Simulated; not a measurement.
# AlAu (Pm-3m): following an unstable mode, part 2 of 3

Wanted: the energy along a soft mode of AlAu (Pm-3m) and the structure at the end.

DFT LDA, scalar-relativistic, plane waves, norm-conserving pseudopotentials.

So far, highest frequency on the path or at a solved wavevector (cm⁻¹): step 2 (phonons on a q mesh) 287. Also lowest frequency on the path (cm⁻¹): step 2 -46.7.

## Step 5: Energy along the mode, all amplitudes (two of the runs are shown above)

An imaginary frequency means negative curvature, so the energy should fall and then rise again as anharmonic terms take over.

Numbers from this step:

```
depth at the lowest point sampled  : 3.001 meV/atom
largest atomic shift at that point : 0.14 Å
```

Energy from the parent against largest atomic shift:

```csv
largest atomic shift (Å),energy from the parent (meV/atom)
0.0000,0
0.0400,-0.679
0.0800,-2.26
0.1400,-3.00
0.2200,13.2
```

Displacement at unit largest shift by atom:

```csv
atom,x (Å),y (Å),z (Å),size
Al1,0.00,0.00,-1.00,1.00
Al2,0.00,0.00,1.00,1.00
Au3,0.00,1.00,0.00,1.00
Au4,0.00,-1.00,0.00,1.00
```

The lowest of the steps tried is at 0.14 Å, 3.00 meV/atom below the parent; the bottom of the well need not coincide with a step.

## Step 6: Relaxation from the frozen mode

Starting from the lowest point found, all atoms and the cell are let go, so that strain and other modes of the same symmetry can join in.

Input file input.yaml:

```yaml
crystal:
  lattice:
    - [-3.1472634365, 0.0, 0.0]
    - [0.0, -3.1472634365, -3.1472634365]
    - [0.0, -3.1472634365, 3.1472634365]
  atoms:
    - { symbol: Al, position: [0.0, 1.0222415446, -0.0222415446] }
    - { symbol: Al, position: [0.0, 0.4777584554, 0.5222415446] }
    - { symbol: Au, position: [0.5, -0.0222004987, 0.4777995013] }
    - { symbol: Au, position: [0.5, 0.5222004987, 0.0222004987] }
kpoints:
  mp_grid: { grid: [12, 10, 10] }
hamiltonian:
  xc: lda
  pseudopotentials: { kind: nc }
scf:
  occupations: { method: methfessel_paxton, width: 0.15 }
output:
  forces: true
  stress: true
  eigenvalues: true
relax:
  adjacent_minimum: "off"
  f_tol: 0.002
  max_steps: 120
  cell: { stress_tol: 0.03 }
```

Run with:

```bash
$ dft run input.yaml --threads 4 --pin off --max-ram 7168MiB --backend cpu --events-out ev --progress --plain --runs-dir out
```

Numbers of over 12 decimals in the logs are rounded to 6 here.

Log:

```text
[...]
Crystal: 4 atoms, lattice volume = 62.349 Å³
Basis set: ecut = 1034.032677 eV, 4733 PW (Γ)
Bands: 27, of which v1, the nominal top of the filled ones, is band 22 counted from 1 (21 counted from 0)
Symmetry: 8 space group operations
[...]
k-points: 217 of 1200
[...]
SCF iter   1: F=—  HF=-8162.916348 eV  |F-HF|=—  |Δ(HF+E_count)|=         —  Δρ=1.17e-1  dr2=1.06e1  ethr=3.10e-3  ⟨swp⟩=7.5  Hψ=29345  notcnv=0
[...]
SCF iter   7: F=-8160.158481 eV  HF=-8160.158481 eV  |F-HF|=1.95e-8  |Δ(HF+E_count)|=   3.50e-7  S|Δr|=    0.00e0  Δρ=1.10e-5  dr2=4.50e-8  ethr=2.27e-10  ⟨swp⟩=14.9  Hψ=41231  notcnv=0
SCF 1 converged in 7 iterations: F = -8160.158481 eV  dr2 = 4.50e-8
relax step   1: F+E_penalty+E_count = -8160.15848136 eV  Δ(F+E_penalty+E_count) = +0.000e0 eV  max|allowed force component| = 4.277e-2 eV/Å  Δτ_max = 0.0000 Å  P = +0.195 GPa  Ω = 62.349 Å³  (7 SCF iters, dr2 threshold 1.00e-7 eV, accepted)
Crystal: 4 atoms, lattice volume = 62.384 Å³
Basis set: ecut = 1034.032677 eV, 4657 PW (Γ)
[...]
SCF iter   5: F=-8160.180901 eV  HF=-8160.180901 eV  |F-HF|=3.92e-8  |Δ(HF+E_count)|=   2.05e-6  S|Δr|=    0.00e0  Δρ=2.77e-5  dr2=1.17e-7  ethr=9.09e-10  ⟨swp⟩=8.6  Hψ=40412  notcnv=0
SCF 2 converged in 5 iterations: F = -8160.180901 eV  dr2 = 1.17e-7
relax step   2: F+E_penalty+E_count = -8160.18090126 eV  Δ(F+E_penalty+E_count) = -2.242e-2 eV  max|allowed force component| = 8.509e-2 eV/Å  Δτ_max = 0.0047 Å  P = -0.151 GPa  Ω = 62.384 Å³  energy of the carried Pulay correction = -3.702e-6 eV  (5 SCF iters, dr2 threshold 4.00e-7 eV, accepted)
Crystal: 4 atoms, lattice volume = 62.119 Å³
Basis set: ecut = 1034.032677 eV, 4671 PW (Γ)
[...]
SCF iter   7: F=-8160.187017 eV  HF=-8160.187018 eV  |F-HF|=3.17e-7  |Δ(HF+E_count)|=   6.10e-7  S|Δr|=    0.00e0  Δρ=3.73e-5  dr2=3.68e-7  ethr=9.09e-10  ⟨swp⟩=9.9  Hψ=37447  notcnv=0
SCF 3 converged in 7 iterations: F = -8160.187017 eV  dr2 = 3.68e-7
relax step   3: F+E_penalty+E_count = -8160.18701745 eV  Δ(F+E_penalty+E_count) = -6.116e-3 eV  max|allowed force component| = 2.218e-2 eV/Å  Δτ_max = 0.0343 Å  P = +0.361 GPa  Ω = 62.119 Å³  energy of the carried Pulay correction = +2.465e-5 eV  (7 SCF iters, dr2 threshold 4.00e-7 eV, accepted)
[... from here on, the SCF cycles and remarks between the steps are left out ...]
relax step   4: F+E_penalty+E_count = -8160.19416001 eV  Δ(F+E_penalty+E_count) = -7.143e-3 eV  max|allowed force component| = 6.071e-2 eV/Å  Δτ_max = 0.0076 Å  P = -0.184 GPa  Ω = 62.376 Å³  energy of the carried Pulay correction = -2.885e-6 eV  (5 SCF iters, dr2 threshold 4.00e-7 eV, accepted)
relax step   5: F+E_penalty+E_count = -8160.21288361 eV  Δ(F+E_penalty+E_count) = -1.872e-2 eV  max|allowed force component| = 1.432e-1 eV/Å  Δτ_max = 0.0202 Å  P = +0.939 GPa  Ω = 62.028 Å³  energy of the carried Pulay correction = +3.446e-5 eV  (6 SCF iters, dr2 threshold 4.00e-7 eV, accepted)
relax step   6: F+E_penalty+E_count = -8160.21910965 eV  Δ(F+E_penalty+E_count) = -6.226e-3 eV  max|allowed force component| = 4.997e-2 eV/Å  Δτ_max = 0.0364 Å  P = -0.230 GPa  Ω = 62.493 Å³  energy of the carried Pulay correction = -1.539e-5 eV  (8 SCF iters, dr2 threshold 4.00e-7 eV, accepted)
relax step   7: F+E_penalty+E_count = -8160.21974836 eV  Δ(F+E_penalty+E_count) = -6.387e-4 eV  max|allowed force component| = 4.814e-3 eV/Å  Δτ_max = 0.0067 Å  P = -0.209 GPa  Ω = 62.512 Å³  energy of the carried Pulay correction = -1.741e-5 eV  (5 SCF iters, dr2 threshold 4.00e-7 eV, accepted)
relax step   8: F+E_penalty+E_count = -8160.21981840 eV  Δ(F+E_penalty+E_count) = -7.004e-5 eV  max|allowed force component| = 7.870e-4 eV/Å  Δτ_max = 0.0010 Å  P = +0.222 GPa  Ω = 62.305 Å³  energy of the carried Pulay correction = +4.735e-6 eV  (5 SCF iters, dr2 threshold 2.43e-7 eV, accepted)
relax step   9: F+E_penalty+E_count = -8160.21989128 eV  Δ(F+E_penalty+E_count) = -7.288e-5 eV  max|allowed force component| = 1.337e-3 eV/Å  Δτ_max = 0.0004 Å  P = -0.006 GPa  Ω = 62.411 Å³  energy of the carried Pulay correction = -6.593e-6 eV  (4 SCF iters, dr2 threshold 1.69e-7 eV, accepted)
relax step  10: F+E_penalty+E_count = -8160.21989158 eV  Δ(F+E_penalty+E_count) = -2.992e-7 eV  max|allowed force component| = 8.771e-4 eV/Å  Δτ_max = 0.0005 Å  P = -0.019 GPa  Ω = 62.415 Å³  energy of the carried Pulay correction = -7.032e-6 eV  (5 SCF iters, dr2 threshold 2.46e-9 eV, accepted)
relax step  11: F+E_penalty+E_count = -8160.21989510 eV  Δ(F+E_penalty+E_count) = -3.521e-6 eV  max|allowed force component| = 4.155e-5 eV/Å  Δτ_max = 0.0002 Å  P = -0.000 GPa  Ω = 62.407 Å³  energy of the carried Pulay correction = -6.233e-6 eV  (4 SCF iters, dr2 threshold 5.00e-9 eV, accepted)
relax step  12: F+E_penalty+E_count = -8160.22154510 eV  Δ(F+E_penalty+E_count) = -1.650e-3 eV  max|allowed force component| = 3.318e-5 eV/Å  Δτ_max = 0.0000 Å  P = +0.077 GPa  Ω = 62.407 Å³  stress off target by 1.51e-1 GPa  SCF on the basis re-selected at this cell (its energy is not comparable with the rows above)  (5 SCF iters)
relax step  13: F+E_penalty+E_count = -8160.22159691 eV  Δ(F+E_penalty+E_count) = -5.181e-5 eV  max|allowed force component| = 3.403e-4 eV/Å  Δτ_max = 0.0003 Å  P = +0.007 GPa  Ω = 62.449 Å³  energy of the carried Pulay correction = -4.369e-6 eV  (4 SCF iters, dr2 threshold 5.70e-8 eV, accepted)
[...]
SCF iter   5: F=-8160.221602 eV  HF=-8160.221602 eV  |F-HF|=1.00e-11  |Δ(HF+E_count)|=  1.24e-10  S|Δr|=    0.00e0  Δρ=1.66e-7  dr2=1.17e-11  ethr=1.00e-12  ⟨swp⟩=10.5  Hψ=45825  notcnv=0
SCF 14 converged in 5 iterations: F = -8160.221602 eV  dr2 = 1.17e-11
relax step  14: F+E_penalty+E_count = -8160.22160152 eV  Δ(F+E_penalty+E_count) = -4.619e-6 eV  max|allowed force component| = 3.530e-4 eV/Å  Δτ_max = 0.0000 Å  P = +0.007 GPa  Ω = 62.449 Å³  stress off target by 2.17e-2 GPa  SCF on the basis re-selected at this cell (its energy is not comparable with the rows above)  (5 SCF iters)
[...]
SCF converged after 5 iterations
[...]
Free energy (F): -8160.221602 eV
[...]
Internal energy: -8160.221854 eV  (E = F + TS)
E sigma→0 (E₀):  -8160.221665 eV
Entropy (-TS):   0.000252 eV (0.063 meV/atom)
Fermi energy:    16.410200 eV
Step filling:    the computed levels leave a gap of 0.0037 eV = 0.0 smearing widths at the electron count; against every level under it full and every level over it empty, smearing changes F+E_penalty+E_count by +0.012 meV and its σ→0 estimate by -0.051 meV
[...]
--- Forces (eV/Å), atoms counted from 1 ---
  atom   1  Al     0.00000000     0.00000000    -0.00011251
  atom   2  Al     0.00000000     0.00000000     0.00011251
  atom   3  Au     0.00000000    -0.00035296     0.00000000
  atom   4  Au     0.00000000     0.00035296     0.00000000
  max |Σ_I F_I| component: 1.36e-20 eV/Å
--- Stress (GPa, compression-positive) ---
       -0.004877       0.000000       0.000000
        0.000000       0.004395       0.000000
        0.000000       0.000000       0.021750
  P = ⅓ Tr σ = 0.0071 GPa (0.071 kbar)
--- Band table (eV; the first three rows and the last of 217) ---
  k-point 0: bands = [... 18 lower, 11.8664, 12.0466, 12.4549, 13.8555, 16.4091, 17.6626, 18.6817, 21.5002, ... 1 higher]
  k-point 1: bands = [... 18 lower, 11.8130, 11.8188, 12.6531, 14.3157, 16.6376, 17.4332, 18.3947, 21.9949, ... 1 higher]
  k-point 2: bands = [... 18 lower, 11.6601, 11.7856, 13.1961, 14.8299, 16.8960, 17.4391, 17.8501, 22.7749, ... 1 higher]
  k-point 216: bands = [... 18 lower, 12.6485, 12.9933, 13.0752, 13.4640, 16.0683, 16.2355, 17.5185, 17.6190, ... 1 higher]
--- Relaxed structure (12 steps of the walk, 12 accepted, 2 SCFs on fresh bases) ---
  F+E_penalty+E_count = -8160.22160152 eV   max|allowed force component| = 3.530e-4 eV/Å   (the final SCF, on the basis selected at the relaxed cell)
  cell:  # Å, volume = 62.4491 Å³
    - [-2.853136, 0.0, 0.0]
    - [0.0, -3.267311, -3.349525]
    - [0.0, -3.267311, 3.349525]
  atoms:
    - { symbol: Al, position: [0.0, 1.025533, -0.025533] }
    - { symbol: Al, position: [0.0, 0.474467, 0.525533] }
    - { symbol: Au, position: [0.5, -0.024094, 0.475906] }
    - { symbol: Au, position: [0.5, 0.524094, 0.024094] }
```

It took 4.8 min on 4 threads of Arm Neoverse V1, shared host; peak memory 1.1 GiB; 19 min of CPU time.

The steps of the relaxation:

```csv
step,energy less that of the first step (eV),largest force component (eV/Å),pressure (GPa),volume (Å³)
1,0.0000,0.0428,0.20,62.35
2,-0.0224,0.0851,-0.15,62.38
3,-0.0285,0.0222,0.36,62.12
4,-0.0357,0.0607,-0.18,62.38
5,-0.0544,0.1432,0.94,62.03
6,-0.0606,0.0500,-0.23,62.49
7,-0.0613,0.0048,-0.21,62.51
8,-0.0613,0.0008,0.22,62.30
9,-0.0614,0.0013,-0.01,62.41
10,-0.0614,0.0009,-0.02,62.41
11,-0.0614,0.0000,0.00,62.41
12*,-0.0631,0.0000,0.08,62.41
13,-0.0631,0.0003,0.01,62.45
14*,-0.0631,0.0004,0.01,62.45
```

Relaxation steps marked * repeat the geometry before them on a plane-wave basis chosen anew for their cell, so energy and pressure can jump there.

The run keeps the 8 symmetry operations that it works with, so distortions that break them were not tested.

```csv
"conventional cell, symmetrised",before,after,change
a (Å),6.295,6.535,+3.8 %
b (Å),6.295,6.699,+6.4 %
c (Å),3.147,2.853,-9.3 %
volume (Å³/atom),15.59,15.61,+0.2 %
```

The atoms that moved most (Å, as changes of fractional coordinates times the final cell):

```csv
atom,dx,dy,dz,length
Al1,0.000,0.000,-0.022,0.022
Al2,0.000,0.000,0.022,0.022
Au3,0.000,0.012,0.000,0.012
Au4,0.000,-0.012,0.000,0.012
```

The relaxed structure:

```cif
data_structure
_symmetry_space_group_name_H-M 'P 1'
_symmetry_Int_Tables_number 1
_cell_length_a 2.8531
_cell_length_b 4.6792
_cell_length_c 4.6792
_cell_angle_alpha 91.424
_cell_angle_beta 90.000
_cell_angle_gamma 90.000
_cell_volume 62.45
loop_
_atom_site_label
_atom_site_type_symbol
_atom_site_fract_x
_atom_site_fract_y
_atom_site_fract_z
_atom_site_occupancy
Al1 Al 0.00000 0.02553 0.97447 1
Al2 Al 0.00000 0.47447 0.52553 1
Au3 Au 0.50000 0.97591 0.47591 1
Au4 Au 0.50000 0.52409 0.02409 1
```

Numbers from this step:

```
pressure        : 0.007089 GPa
volume per atom : 15.61 Å³
```

The distorted start has space group Cmmm; the relaxation ends in Cmmm.

## Step 7: The new phase in its own primitive cell

The relaxed structure is symmetrised, reduced to its primitive cell and relaxed tightly, as its phonons need.

input.yaml, the sections that differ from step 6:

```yaml
crystal:
  lattice:
    - [3.2673114205, -3.3495251844, 0.0]
    - [3.2673114205, 3.3495251844, 0.0]
    - [0.0, 0.0, 2.8531364709]
  atoms:
    - { symbol: Al, position: [0.7244666776, 0.2755333224, 0.0] }
    - { symbol: Al, position: [0.2755333224, 0.7244666776, 0.0] }
    - { symbol: Au, position: [0.2259062466, 0.2259062466, 0.5] }
    - { symbol: Au, position: [0.7740937534, 0.7740937534, 0.5] }
kpoints:
  mp_grid: { grid: [8, 8, 14] }
relax:
  adjacent_minimum: "off"
  f_tol: 0.001
  max_steps: 60
  cell: { stress_tol: 0.01 }
# hamiltonian, scf, output: as in step 6
```

Log:

```text
[...]
Crystal: 4 atoms, lattice volume = 62.449 Å³
Basis set: ecut = 1034.032677 eV, 4751 PW (Γ)
Bands: 27, of which v1, the nominal top of the filled ones, is band 22 counted from 1 (21 counted from 0)
Symmetry: 8 space group operations
[...]
k-points: 168 of 896
[...]
cell:  # Å, volume = 62.7402 Å³
    - [3.262397, -3.441700, -1.2542116847573687e-18]
    - [3.262397, 3.441700, 1.254211684757393e-18]
    - [0, 1.0683416015727669e-18, 2.793867]
  atoms:
    - { symbol: Al, position: [0.726512, 0.273488, -2.6656787429612044e-19] }
    - { symbol: Al, position: [0.273488, 0.726512, 2.6656787429612054e-19] }
    - { symbol: Au, position: [0.228153, 0.228153, 0.5] }
    - { symbol: Au, position: [0.771847, 0.771847, 0.5] }
[key lines of the parts left out:]
SCF converged after 7 iterations
Free energy (F): -8160.219660 eV
Fermi energy:    16.279710 eV
P = ⅓ Tr σ = -0.0001 GPa (-0.001 kbar)
```

Wall time 4.2 min (4 threads); peak memory 0.95 GiB.

Step by step:

```csv
step,energy less that of the first step (eV),largest force component (eV/Å),pressure (GPa),volume (Å³)
1,0.0000,0.0112,0.11,62.45
2,-0.0015,0.0162,-0.03,62.55
3,0.0176,0.0481,0.82,62.71
4,-0.0046,0.0291,-0.34,62.78
5,-0.0021,0.0516,0.79,62.57
6,0.0092,0.2742,2.16,61.73
7,-0.0077,0.0002,-0.06,62.69
8,-0.0089,0.0065,-0.44,62.94
9,-0.0094,0.0050,-0.08,62.77
10,-0.0094,0.0012,0.01,62.73
11,-0.0094,0.0007,0.00,62.74
12*,-0.0096,0.0007,0.01,62.74
13,-0.0096,0.0001,0.00,62.74
14*,-0.0096,0.0001,0.00,62.74
```

Relaxation steps marked * repeat the geometry before them on a plane-wave basis chosen anew for their cell, so energy and pressure can jump there. Relaxation steps 3, 5, 6 were tried and not accepted.

Forces are held to the 8 operations that the run works with; a distortion that breaks them can't arise in this run.

```csv
"conventional cell, symmetrised",before,after,change
a (Å),6.535,6.525,-0.2 %
b (Å),6.699,6.883,+2.8 %
c (Å),2.853,2.794,-2.1 %
volume (Å³/atom),15.61,15.69,+0.5 %
```

The atoms that moved most (Å, as changes of fractional coordinates times the final cell):

```csv
atom,dx,dy,dz,length
Au4,-0.015,0.000,0.000,0.015
Au3,0.015,0.000,0.000,0.015
Al2,0.000,0.014,0.000,0.014
Al1,0.000,-0.014,0.000,0.014
```

The relaxed structure:

```xyz
4
Lattice="3.2624 -3.4417 0.0000 3.2624 3.4417 0.0000 0.0000 0.0000 2.7939" Properties=species:S:1:pos:R:3 pbc="T T T"
Al    3.2624   -1.5592    0.0000
Al    3.2624    1.5592    0.0000
Au    1.4887    0.0000    1.3969
Au    5.0361    0.0000    1.3969
```

Numbers from this step:

```yaml
pressure: -5.03e-5 GPa
volume_per_atom: 15.69 Å³
```

The largest force component left is 0.059 meV/Å and the pressure is 0.000 GPa, within the tolerances set. The cell now holds 15.69 Å³/atom.

(Continued in part 3 of 3.)

[Logs are printed without paths, hosts, clocks, repeated set-up lines and the standing remarks that a program may print on its own settings, such as how far it seeks lower states.]

[Hosts, paths, dates, database ids (printed as entryN), source tags and the programs' standing remarks are cut or masked in the printed files.]
